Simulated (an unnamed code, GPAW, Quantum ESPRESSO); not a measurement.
**Angle-resolved view of monolayer H-WS2**

How far below the vacuum do the levels of monolayer H-WS2 lie, and where along the normal do they sit?

What experiments report for this system:
- Spin–orbit splitting, valence band splitting at K: 0.42 eV (k-resolved PEEM (microARPES), EDC fits; transferred single layer on hBN flake, annealed in UHV). “Imaging microscopic electronic contrasts at the interface of single-layer WS2 with oxide and boron nitride substrates”, 2019, arxiv:1903.10400.
- Band energy, valence band maximum at K above the local valence band maximum at Gamma: 0.2 eV (k-resolved PEEM (microARPES), EDC fits; transferred single layer; same offset found on SiO2, TiO2 and hBN; one value quoted for all three substrates (hBN, SiO2, TiO2); bands strongly broadened on the oxides). “Imaging microscopic electronic contrasts at the interface of single-layer WS2 with oxide and boron nitride substrates”, 2019, arxiv:1903.10400.
- Band energy, valence band top at K above that at Gamma, twist angle 16 deg: 0.25 eV (nano-ARPES; CVD monolayer flake 3 transferred onto epitaxial graphene; 70 K; Strained flake on graphene; this energy difference is strain sensitive and was used to determine the strain from DFT). “Strain and Spin-Orbit Coupling Engineering in Twisted WS2/Graphene Heterobilayer”, 2021, pmc:8625993.

Method: DFT, PBEsol, plane-wave PAW, default files, scalar-relativistic, in the first sound run; inputs show where later runs differ, in the unnamed code, Quantum ESPRESSO 7.5 and GPAW 26.7.0.

## Step 1: Starting point

Symmetry: P3m1, No. 156, trigonal system. Conventional cell: a = 3.183 Å, b = 3.183 Å, c = 28.532 Å, α = 90.00°, β = 90.00°, γ = 120.00°. Nearest to W lie 6 S at 2.41 Å. W has 6 S at 2.41 Å nearest. Nearest to S lie 3 W at 2.41 Å. S has 3 W at 2.41 Å nearest. Nearest to S lie 3 W at 2.41 Å. Farther neighbours and most contacts between anions are not listed.

## Step 2: The crystal that the slab is cut from

The crystal itself, as given and without relaxation, is the reference for what the surface changes.

File input.yaml:

```yaml
crystal:
  lattice:
    - [3.1829541699, 0.0, 0.0]
    - [-1.591477085, 2.7565191702, 0.0]
    - [0.0, 0.0, 28.53221786]
  atoms:
    - { symbol: W, position: [0.6666666667, 0.3333333333, 0.43436168] }
    - { symbol: W, position: [0.6666666667, 0.3333333333, 0.88553378] }
    - { symbol: W, position: [0.0, 0.0, 0.65928643] }
    - { symbol: S, position: [0.6666666667, 0.3333333333, 0.60462521] }
    - { symbol: S, position: [0.0, 0.0, 0.37971025] }
    - { symbol: S, position: [0.0, 0.0, 0.83084828] }
    - { symbol: S, position: [0.6666666667, 0.3333333333, 0.71395221] }
    - { symbol: S, position: [0.0, 0.0, 0.48903042] }
    - { symbol: S, position: [0.0, 0.0, 0.94018573] }
kpoints:
  mp_grid: { grid: [12, 12, 1] }
scf:
  occupations: { method: fermi_dirac, width: 0.02 }
  n_extra_bands: 4
hamiltonian:
  xc: pbesol
  pseudopotentials: { kind: paw }
output:
  forces: true
  stress: true
```

Launch:

```console
$ dft run input.yaml --threads 4 --pin off --max-ram 12288MiB --backend cpu --events-out ev --progress --plain --runs-dir out
```

Numbers of over 12 decimals in the logs are rounded to 6 here.

The log of the run:

```text
scf.n_extra_bands = 4 over 39 filled bands (N_el = 78.0): the run solves 43 bands
Engine: dft, x86_64-unknown-linux-gnu
Pseudopotentials: kind: paw
Pseudopotential: W, paw, valence charge 14, recommended cutoff 420 eV (normal), W.paw
Pseudopotential: S, paw, valence charge 6, recommended cutoff 420 eV (normal), S.paw
Functional definition: PBEsol
  exchange = pbesol_x
  correlation = pbesol_c
Crystal: 9 atoms, lattice volume = 250.338 Å³
Basis set: ecut = 420 eV, 4931 PW (Γ), exchange–correlation on 48×48×384 points (8 copies of the dense FFT grid, shifted against one another)
Bands: 43, of which v1, the nominal top of the filled ones, is band 39 counted from 1 (38 counted from 0)
Symmetry: 6 space group operations
Space group: P3m1 (ITA 156), of the structure as read, at distance tolerance 6.3e-5 Å
k-points: 19 of 144 (time reversal used)
Non-local potential: W, projectors of the file, l = 0: 3, l = 1: 2, l = 2: 2, l = 3: 1
Non-local potential: S, projectors of the file, l = 0: 2, l = 1: 2, l = 2: 2
PAW form: soft (Blöchl's): semilocal exchange-correlation on the pseudo side does not see the compensation charge
PAW frozen core: W, regenerated for the run's functional, and the local potential with it (the file was generated under x = pbe(κ = 0.804, μ = 0.219515), c = pbe(β = 0.066725))
PAW frozen core: S, regenerated for the run's functional, and the local potential with it (the file was generated under x = pbe(κ = 0.804, μ = 0.219515), c = pbe(β = 0.066725))
PAW one-centre angular grid: W, 590 points (default); XC on 64 Gauss nodes
PAW one-centre angular grid: S, 110 points (default); XC on 64 Gauss nodes
Initial density: superposition of atomic densities (neutral atoms: chi_scale 0, normalization atom), corrected by the library's trained network
Initial wavefunctions: pseudopotential atomic-orbital guess
Functional: x = pbesol(κ = 0.804, μ = 0.123457), c = pbesol(β = 0.046)
SCF iter   1: F=—  HF=-36087.198691 eV  |F-HF|=—  |Δ(HF+E_count)|=         —  Δρ=7.21e-3  dr2=2.90e-1  ethr=1.77e-3  ⟨swp⟩=8.2  Hψ=3831  notcnv=0
preconditioner: auto → Resta (q_TF=auto, 2.246 Å⁻¹)  ε∞=5.8  [insulator: Δε(μ)=1.162 eV  Ē_g=7.838 eV  σ=0.020 eV  W_gap=1.00  n_scr=20 (ndim 8)  ℏωp=17.2 eV  f_vac=0.334  D(μ)=0.00/eV (n_scr^D=0)  ε∞_Penn≈5.8  vacuum switching on, ρ_ref=4.5e-3 e/Å³]
SCF iter   2: F=—  HF=-36087.167398 eV  |F-HF|=—  |Δ(HF+E_count)|=   3.13e-2  Δρ=2.79e-3  dr2=1.86e-2  ethr=3.72e-4  ⟨swp⟩=3.2  Hψ=1492  notcnv=0
SCF iter   3: F=—  HF=-36087.168622 eV  |F-HF|=—  |Δ(HF+E_count)|=   1.22e-3  Δρ=1.54e-3  dr2=3.25e-3  ethr=2.38e-5  ⟨swp⟩=2.9  Hψ=1349  notcnv=0
SCF iter   4: F=—  HF=-36087.170764 eV  |F-HF|=—  |Δ(HF+E_count)|=   2.14e-3  Δρ=2.02e-4  dr2=1.78e-4  ethr=4.16e-6  ⟨swp⟩=3.6  Hψ=1835  notcnv=0  defer=3
SCF iter   5: F=—  HF=-36087.170820 eV  |F-HF|=—  |Δ(HF+E_count)|=   5.61e-5  Δρ=8.23e-5  dr2=6.05e-5  ethr=2.28e-7  ⟨swp⟩=2.4  Hψ=1492  notcnv=0
SCF iter   6: F=—  HF=-36087.170834 eV  |F-HF|=—  |Δ(HF+E_count)|=   1.38e-5  Δρ=4.65e-5  dr2=1.67e-5  ethr=7.76e-8  ⟨swp⟩=2.0  Hψ=1194  notcnv=0
SCF iter   7: F=—  HF=-36087.170833 eV  |F-HF|=—  |Δ(HF+E_count)|=   6.59e-7  Δρ=1.47e-5  dr2=1.53e-6  ethr=2.14e-8  ⟨swp⟩=2.0  Hψ=1172  notcnv=0
SCF iter   8: F=—  HF=-36087.170833 eV  |F-HF|=—  |Δ(HF+E_count)|=   4.94e-7  Δρ=4.09e-6  dr2=1.37e-7  ethr=1.96e-9  ⟨swp⟩=2.0  Hψ=1262  notcnv=0
SCF iter   9: F=-36087.170833 eV  HF=-36087.170833 eV  |F-HF|=5.55e-8  |Δ(HF+E_count)|=   3.94e-8  Δρ=3.06e-6  dr2=6.75e-8  ethr=1.28e-10  ⟨swp⟩=6.1  Hψ=3555  notcnv=0
SCF 1 converged in 9 iterations: F = -36087.170833 eV  dr2 = 6.75e-8
  greatest PAW one-centre occupation: 1.000 electrons in one spin orbital (limit 2), on the W atom at site 1 (counted from 0), in its partial waves of l = 0
SCF converged after 9 iterations
Free energy (F): -36087.170833 eV
Harris-Foulkes:  -36087.170833 eV  (|F-HF|=5.55e-8)
Internal energy: -36087.170833 eV  (E = F + TS)
E sigma→0 (E₀):  -36087.170833 eV
Fermi energy:    6.006740 eV
--- Per-component energies (eV) ---
  E_band       = -1037.615930
  E_kinetic    = 1995.697017
  E_local      = -41548.153330  (includes V_loc(G=0)·N_el)
  E_nonlocal   = 180.745826
  E_hartree    = 19994.179278
  E_xc         = -1374.094927
  E_vxc        = -1242.300729  (∫ρ·V_xc dr)
  E_paw        = -28813.307131  (= ΣΔE_a)
  E_vpaw       = -411.972955  (= ΣTr[D̂ρ^β])
  E_aug_tail   = -0.000184  (compensation charges beyond the density's cutoff)
  E_ewald      = 13476.725544
  E_core_change = 1.037072  (= ΣΔE_core)
  E_smearing   = -0.000000  (= −TS)
  E_closure    = -0.000000  (closes the sum)
  Σ components = -36087.170833   (vs F -36087.170833, Δ=0.00e0)
--- Forces (eV/Å), atoms counted from 1 ---
  atom   1  W     -0.00000000    -0.00000000    -0.00596030
  atom   2  W      0.00000000    -0.00000000    -0.00312075
  atom   3  W      0.00000000     0.00000000     0.00379357
  atom   4  S     -0.00000000    -0.00000000     0.09972743
  atom   5  S      0.00000000     0.00000000     0.12036907
  atom   6  S      0.00000000     0.00000000     0.10891027
  atom   7  S     -0.00000000    -0.00000000    -0.10016354
  atom   8  S      0.00000000     0.00000000    -0.10197908
  atom   9  S      0.00000000     0.00000000    -0.12154834
  max |Σ_I F_I| component: 2.83e-5 eV/Å
--- Stress (GPa, compression-positive) ---
       -2.447878       0.000000      -0.000000
       -0.000000      -2.447878       0.000000
       -0.000000       0.000000      -0.767892
  P = ⅓ Tr σ = -1.8879 GPa (-18.879 kbar)
```

Elapsed: 3.5 s, on 4 threads of Intel Xeon 6975P-C (Granite Rapids), shared host; peak memory 0.75 GiB; 10 s of CPU time.

This step gave:

| Item | Value |
| --- | --- |
| free energy | -36087.1708 eV |
| Fermi energy | 6.007 eV |
| gap by band count | 1.321 eV |
| symmetry operations | 6 |
| pressure | -1.888 GPa |

Forces of up to 0.12 eV/Å remain, so this geometry is not at rest at this level. At -1.9 GPa the cell is away from the equilibrium volume of this level: left free, it would shrink.

## Step 3: Relaxation

System of this step: WS2. The cell holds 3 atoms: 2 S and 1 W. Cell: a = 3.183 Å, b = 3.183 Å, c = 18.119 Å, α = 90.0°, β = 90.0°, γ = 120.0°. It derives from WS2. How the cell was made: sheets cut from a layered crystal; 1 sheet. Regions: L1, 1 atom (1 S); L2, 1 atom (1 W); L3, 1 atom (1 S). Vacuum lies along c.

Levels and vacuum steps follow bond lengths, so the atoms are relaxed first. A dispersion term is on.

File input.yaml:

```yaml
crystal:
  lattice:
    - [3.18295417, 0.0, 0.0]
    - [-1.591477085, 2.75651917, 0.0]
    - [0.0, 0.0, 18.1191469069]
  atoms:
    - { symbol: S, position: [0.333333333, 0.666666667, 0.586073227] }
    - { symbol: W, position: [0.0, 0.0, 0.499986371] }
    - { symbol: S, position: [0.333333333, 0.666666667, 0.413926773] }
kpoints:
  mp_grid: { grid: [12, 12, 1] }
scf:
  occupations: { method: fermi_dirac, width: 0.02 }
  n_extra_bands: 8
hamiltonian:
  xc: pbesol
  pseudopotentials: { kind: paw }
  dispersion: d3bj
output:
  forces: true
  write_potential: true
  volumetric_format: []
relax:
  f_tol: 0.03
  max_steps: 45
```

The log of the run:

```text
Warning: the atoms were moved onto the symmetric positions of the space group found under crystal.symmetry.tolerance 1.0e-5 (fractional; no operation is sought that the atoms, as they stand in a round, miss by more than twice it, and no atom is moved by as much as it), and the run uses the moved positions. Before a round's move an operation carried an atom to 3.29e-4 Å from where it should land, the largest such dist [...]
[...]
Crystal: 3 atoms, lattice volume = 158.975 Å³
Basis set: ecut = 420 eV, 3121 PW (Γ), exchange–correlation on 48×48×250 points (8 copies of the dense FFT grid, shifted against one another)
Bands: 21, of which v1, the nominal top of the filled ones, is band 13 counted from 1 (12 counted from 0)
Symmetry: 12 space group operations
[...]
k-points: 19 of 144 (time reversal used)
[...]
SCF iter   1: F=—  HF=-12029.780855 eV  |F-HF|=—  |Δ(HF+E_count)|=         —  Δρ=5.35e-3  dr2=1.04e-1  ethr=1.77e-3  ⟨swp⟩=9.4  Hψ=2758  notcnv=0
[...]
SCF iter   6: F=-12029.771791 eV  HF=-12029.771793 eV  |F-HF|=1.89e-6  |Δ(HF+E_count)|=   2.39e-5  Δρ=3.51e-5  dr2=2.29e-6  ethr=7.20e-8  ⟨swp⟩=13.8  Hψ=3534  notcnv=0
SCF 1 converged in 6 iterations: F = -12029.771791 eV  dr2 = 2.29e-6
[...]
relax step   1: F+E_penalty+E_count = -12029.77179119 eV  Δ(F+E_penalty+E_count) = +0.000e0 eV  max|allowed force component| = 1.733e-1 eV/Å  Δτ_max = 0.0000 Å  (6 SCF iters, dr2 threshold 2.25e-5 eV, accepted)
[...]
iter 1 solved again at ethr=3.85e-6 eV; its pass at ethr=3.10e-3 eV (dr2=1.00e-3 eV) is discarded
[...]
SCF iter   5: F=-12029.772809 eV  HF=-12029.772810 eV  |F-HF|=1.87e-7  |Δ(HF+E_count)|=   1.64e-6  Δρ=1.41e-5  dr2=3.15e-7  ethr=7.22e-9  ⟨swp⟩=11.2  Hψ=3055  notcnv=0
SCF 2 converged in 5 iterations: F = -12029.772809 eV  dr2 = 3.15e-7
relax step   2: F+E_penalty+E_count = -12029.77280937 eV  Δ(F+E_penalty+E_count) = -1.018e-3 eV  max|allowed force component| = 9.979e-2 eV/Å  Δτ_max = 0.0135 Å  (5 SCF iters, dr2 threshold 1.88e-6 eV, accepted)
SCF iter   1: F=—  HF=-12029.773423 eV  |F-HF|=—  |Δ(HF+E_count)|=         —  Δρ=2.45e-4  dr2=1.31e-4  ethr=5.11e-6  ⟨swp⟩=3.3  Hψ=1080  notcnv=0  defer=67
[...]
SCF iter   5: F=-12029.773294 eV  HF=-12029.773294 eV  |F-HF|=2.09e-8  |Δ(HF+E_count)|=   2.28e-7  Δρ=6.19e-6  dr2=4.34e-8  ethr=3.85e-10  ⟨swp⟩=10.4  Hψ=2834  notcnv=0
SCF 3 converged in 5 iterations: F = -12029.773294 eV  dr2 = 4.34e-8
relax step   3: F+E_penalty+E_count = -12029.77329419 eV  Δ(F+E_penalty+E_count) = -4.848e-4 eV  max|allowed force component| = 2.236e-4 eV/Å  Δτ_max = 0.0049 Å  (5 SCF iters, accepted)
NSCF: frozen V_eff on 19 k-points
the band table was solved once a step of the walk had ended and its energy, with any forces and stress, was formed, with the checks that follow a solve (3304 applications of the Hamiltonian). They found nothing against the state; the energy, forces and stress were not computed again (output.eigenvalues in the input reference)
SCF converged after 5 iterations
Free energy (F): -12029.773294 eV
[...]
Internal energy: -12029.773294 eV  (E = F + TS)
E sigma→0 (E₀):  -12029.773294 eV
Fermi energy:    0.718020 eV
[...]
--- Forces (eV/Å), atoms counted from 1 ---
  atom   1  S     -0.00000000     0.00000000     0.00022363
  atom   2  W      0.00000000    -0.00000000    -0.00000000
  atom   3  S     -0.00000000     0.00000000    -0.00022363
  max |Σ_I F_I| component: 1.39e-17 eV/Å
--- Band table (eV; the first three rows and the last of 19) ---
  k-point 0: bands = [... 9 lower, -2.1988, -1.8492, -1.8492, -0.1356, 2.7301, 2.7301, 2.9566, 2.9566, ... 4 higher]
  k-point 1: bands = [... 9 lower, -2.6702, -2.0295, -1.5701, -0.2013, 2.6246, 2.6748, 2.8486, 2.9501, ... 4 higher]
  k-point 2: bands = [... 9 lower, -2.6889, -2.4500, -1.5153, -0.4879, 2.2754, 2.6124, 2.6366, 3.4585, ... 4 higher]
  k-point 18: bands = [... 9 lower, -4.0605, -3.3962, -2.4607, -0.1849, 1.5789, 3.2390, 3.9445, 5.4213, ... 4 higher]
--- Relaxed structure (3 steps of the walk, 3 accepted, 0 SCFs on fresh bases) ---
  F+E_penalty+E_count = -12029.77329419 eV   max|allowed force component| = 2.236e-4 eV/Å
  atoms:
    - { symbol: S, position: [0.333333, 0.666667, 0.585593] }
    - { symbol: W, position: [-2.2222224060897133e-10, 2.2222219948960005e-10, 0.499995] }
    - { symbol: S, position: [0.333333, 0.666667, 0.414398] }
```

Elapsed: 2.5 s, on 4 threads; peak memory 0.57 GiB; 8.3 s of CPU time.

Step by step:

| step | energy less that of the first step (eV) | largest force component (eV/Å) |
| --- | --- | --- |
| 1 | 0.0000 | 0.1733 |
| 2 | -0.0010 | 0.0998 |
| 3 | -0.0015 | 0.0002 |

The run keeps the 12 symmetry operations that it works with, so distortions that break them were not tested.

The relaxed structure:

```xyz
3
Lattice="3.1830 0.0000 0.0000 -1.5915 2.7565 0.0000 0.0000 0.0000 18.1191" Properties=species:S:1:pos:R:3
S     0.0000    1.8377   10.6104
W     0.0000    0.0000    9.0595
S     0.0000    1.8377    7.5085
```

Numbers from this step:

* free energy: -12029.7733 eV
* Fermi energy: 0.7180 eV
* symmetry operations: 12
* gap on the k-mesh: 1.714 eV
* ionisation potential, upper face: 5.752 eV
* upper vacuum level less the lowest empty level (Kohn–Sham affinity): 4.037 eV
* ionisation potential, lower face: 5.752 eV

The relaxation ends 0.5 meV an atom lower, with a largest force component of 2.2e-4 eV/Å.

## Step 4: Layer-resolved bands, DOS and potential

The main run: bands along the zone's path, the projected DOS and the planar potential.

File input.yaml:

```yaml
crystal:
  lattice:
    - [3.1829541698, 0.0, 0.0]
    - [-1.5914770849, 2.7565191702, 0.0]
    - [0.0, 0.0, 18.1191469069]
  atoms:
    - { symbol: S, position: [0.3333333331, 0.6666666669, 0.5855927652] }
    - { symbol: W, position: [-2.0e-10, 2.0e-10, 0.499995457] }
    - { symbol: S, position: [0.3333333331, 0.6666666669, 0.4143981488] }
kpoints:
  mp_grid: { grid: [12, 12, 1] }
scf:
  occupations: { method: fermi_dirac, width: 0.02 }
  n_extra_bands: 8
hamiltonian:
  xc: pbesol
  pseudopotentials: { kind: paw }
output:
  forces: true
  write_potential: true
  volumetric_format: []
  efg: { contact_densities: true }
  dos:
    projected: true
    de: 0.05
    e_range: [-30, 12]
    method: { smearing: { sigma: 0.12, scheme: gaussian } }
  eigenstates:
    kpoints:
      - [0.33333333, 0.33333333, 0.0]
      - [0.31666667, 0.31666667, 0.0]
      - [0.3, 0.3, 0.0]
      - [0.28333333, 0.28333333, 0.0]
      - [0.26666667, 0.26666667, 0.0]
      - [0.25, 0.25, 0.0]
      # [... 40 more points ...]
      - [0.36666667, 0.26666667, 0.0]
      - [0.35, 0.3, 0.0]
    e_range: [-8.0, 6.0]
    unfold:
      supercell_matrix: [[1, 0, 0], [0, 1, 0], [0, 0, 1]]
      layers:
        axis: 3
        edges: [0.193637, 0.435798, 0.466881, 0.53311, 0.5642, 0.806353]
```

The log of the run:

```text
[...]
W: output.efg is read without spin–orbit coupling, which moves field gradients at and beside such atoms by some per cent and up to a factor of two; PAW files take it under magnetization.noncollinear and magnetization.spin_orbit
[...]
Crystal: 3 atoms, lattice volume = 158.975 Å³
Basis set: ecut = 420 eV, 3121 PW (Γ), exchange–correlation on 48×48×250 points (8 copies of the dense FFT grid, shifted against one another)
Bands: 21, of which v1, the nominal top of the filled ones, is band 13 counted from 1 (12 counted from 0)
Symmetry: 12 space group operations
[...]
k-points: 19 of 144 (time reversal used)
[...]
SCF iter   1: F=—  HF=-12029.050287 eV  |F-HF|=—  |Δ(HF+E_count)|=         —  Δρ=5.38e-3  dr2=1.07e-1  ethr=1.77e-3  ⟨swp⟩=9.4  Hψ=2765  notcnv=0
[...]
SCF iter   8: F=-12029.040873 eV  HF=-12029.040873 eV  |F-HF|=1.71e-9  |Δ(HF+E_count)|=   3.60e-9  Δρ=7.61e-7  dr2=9.99e-10  ethr=3.45e-10  ⟨swp⟩=11.4  Hψ=2953  notcnv=0
SCF 1 converged in 8 iterations: F = -12029.040873 eV  dr2 = 9.99e-10
[...]
SCF converged after 8 iterations
an eigenvalue changed by more than its tolerance at an iteration that met the thresholds in force, so the SCF went on 1 time: the last check found none over its tolerance
Free energy (F): -12029.040873 eV
[...]
Internal energy: -12029.040873 eV  (E = F + TS)
E sigma→0 (E₀):  -12029.040873 eV
Fermi energy:    0.717989 eV
[...]
--- Forces (eV/Å), atoms counted from 1 ---
  atom   1  S      0.00000000    -0.00000000     0.04993617
  atom   2  W      0.00000000     0.00000000     0.00000000
  atom   3  S     -0.00000000    -0.00000000    -0.04993617
  max |Σ_I F_I| component: 6.94e-18 eV/Å
--- PAW observables at the nuclei: V_zz in 10²¹ V/m², potentials from the cell's mean, atoms counted from 1 ---
  atom   1  S  V_zz =    -5.353942   η = 0.0000   by run symmetry: allowed
            electrostatic potential = -1625.621120 V   contact ρ = 19703.180840 e/Å³
  atom   2  W  V_zz =   -18.577009   η = 0.0000   by run symmetry: allowed
            electrostatic potential = -14793.210307 V   contact ρ = 8810860.667153 e/Å³
  atom   3  S  V_zz =    -5.353942   η = 0.0000   by run symmetry: allowed
            electrostatic potential = -1625.621120 V   contact ρ = 19703.180840 e/Å³
--- Band table (eV; the first three rows and the last of 19) ---
  k-point 0: bands = [... 9 lower, -2.1988, -1.8493, -1.8493, -0.1356, 2.7300, 2.7300, 2.9566, 2.9566, ... 4 higher]
  k-point 1: bands = [... 9 lower, -2.6702, -2.0295, -1.5701, -0.2013, 2.6246, 2.6748, 2.8486, 2.9501, ... 4 higher]
  k-point 2: bands = [... 9 lower, -2.6889, -2.4501, -1.5153, -0.4880, 2.2754, 2.6123, 2.6366, 3.4585, ... 4 higher]
  k-point 18: bands = [... 9 lower, -4.0605, -3.3962, -2.4607, -0.1850, 1.5788, 3.2390, 3.9444, 5.4212, ... 4 higher]
```

It took 3.6 s on 4 threads; peak memory 0.6 GiB; 12 s of CPU time.

This step gave:

| Item | Value |
| --- | --- |
| free energy | -12029.0409 eV |
| zero of energy | valence-band maximum |
| share of occupied states in no projected shell | 0.0131 of the occupied states in the window |

(Continued in part 2 of 9.)

[Logs are printed without paths, hosts, clocks, repeated set-up lines and the standing remarks that a program may print on its own settings, such as how far it seeks lower states.]

[Hosts, paths, dates, database ids (printed as entryN), source tags and the programs' standing remarks are cut or masked in the printed files.]

[Maps of the electrostatic potential energy from the unnamed code leave out the sawtooth potential of an applied field or a dipole correction, so their vacuum need not be flat; work functions include it.]
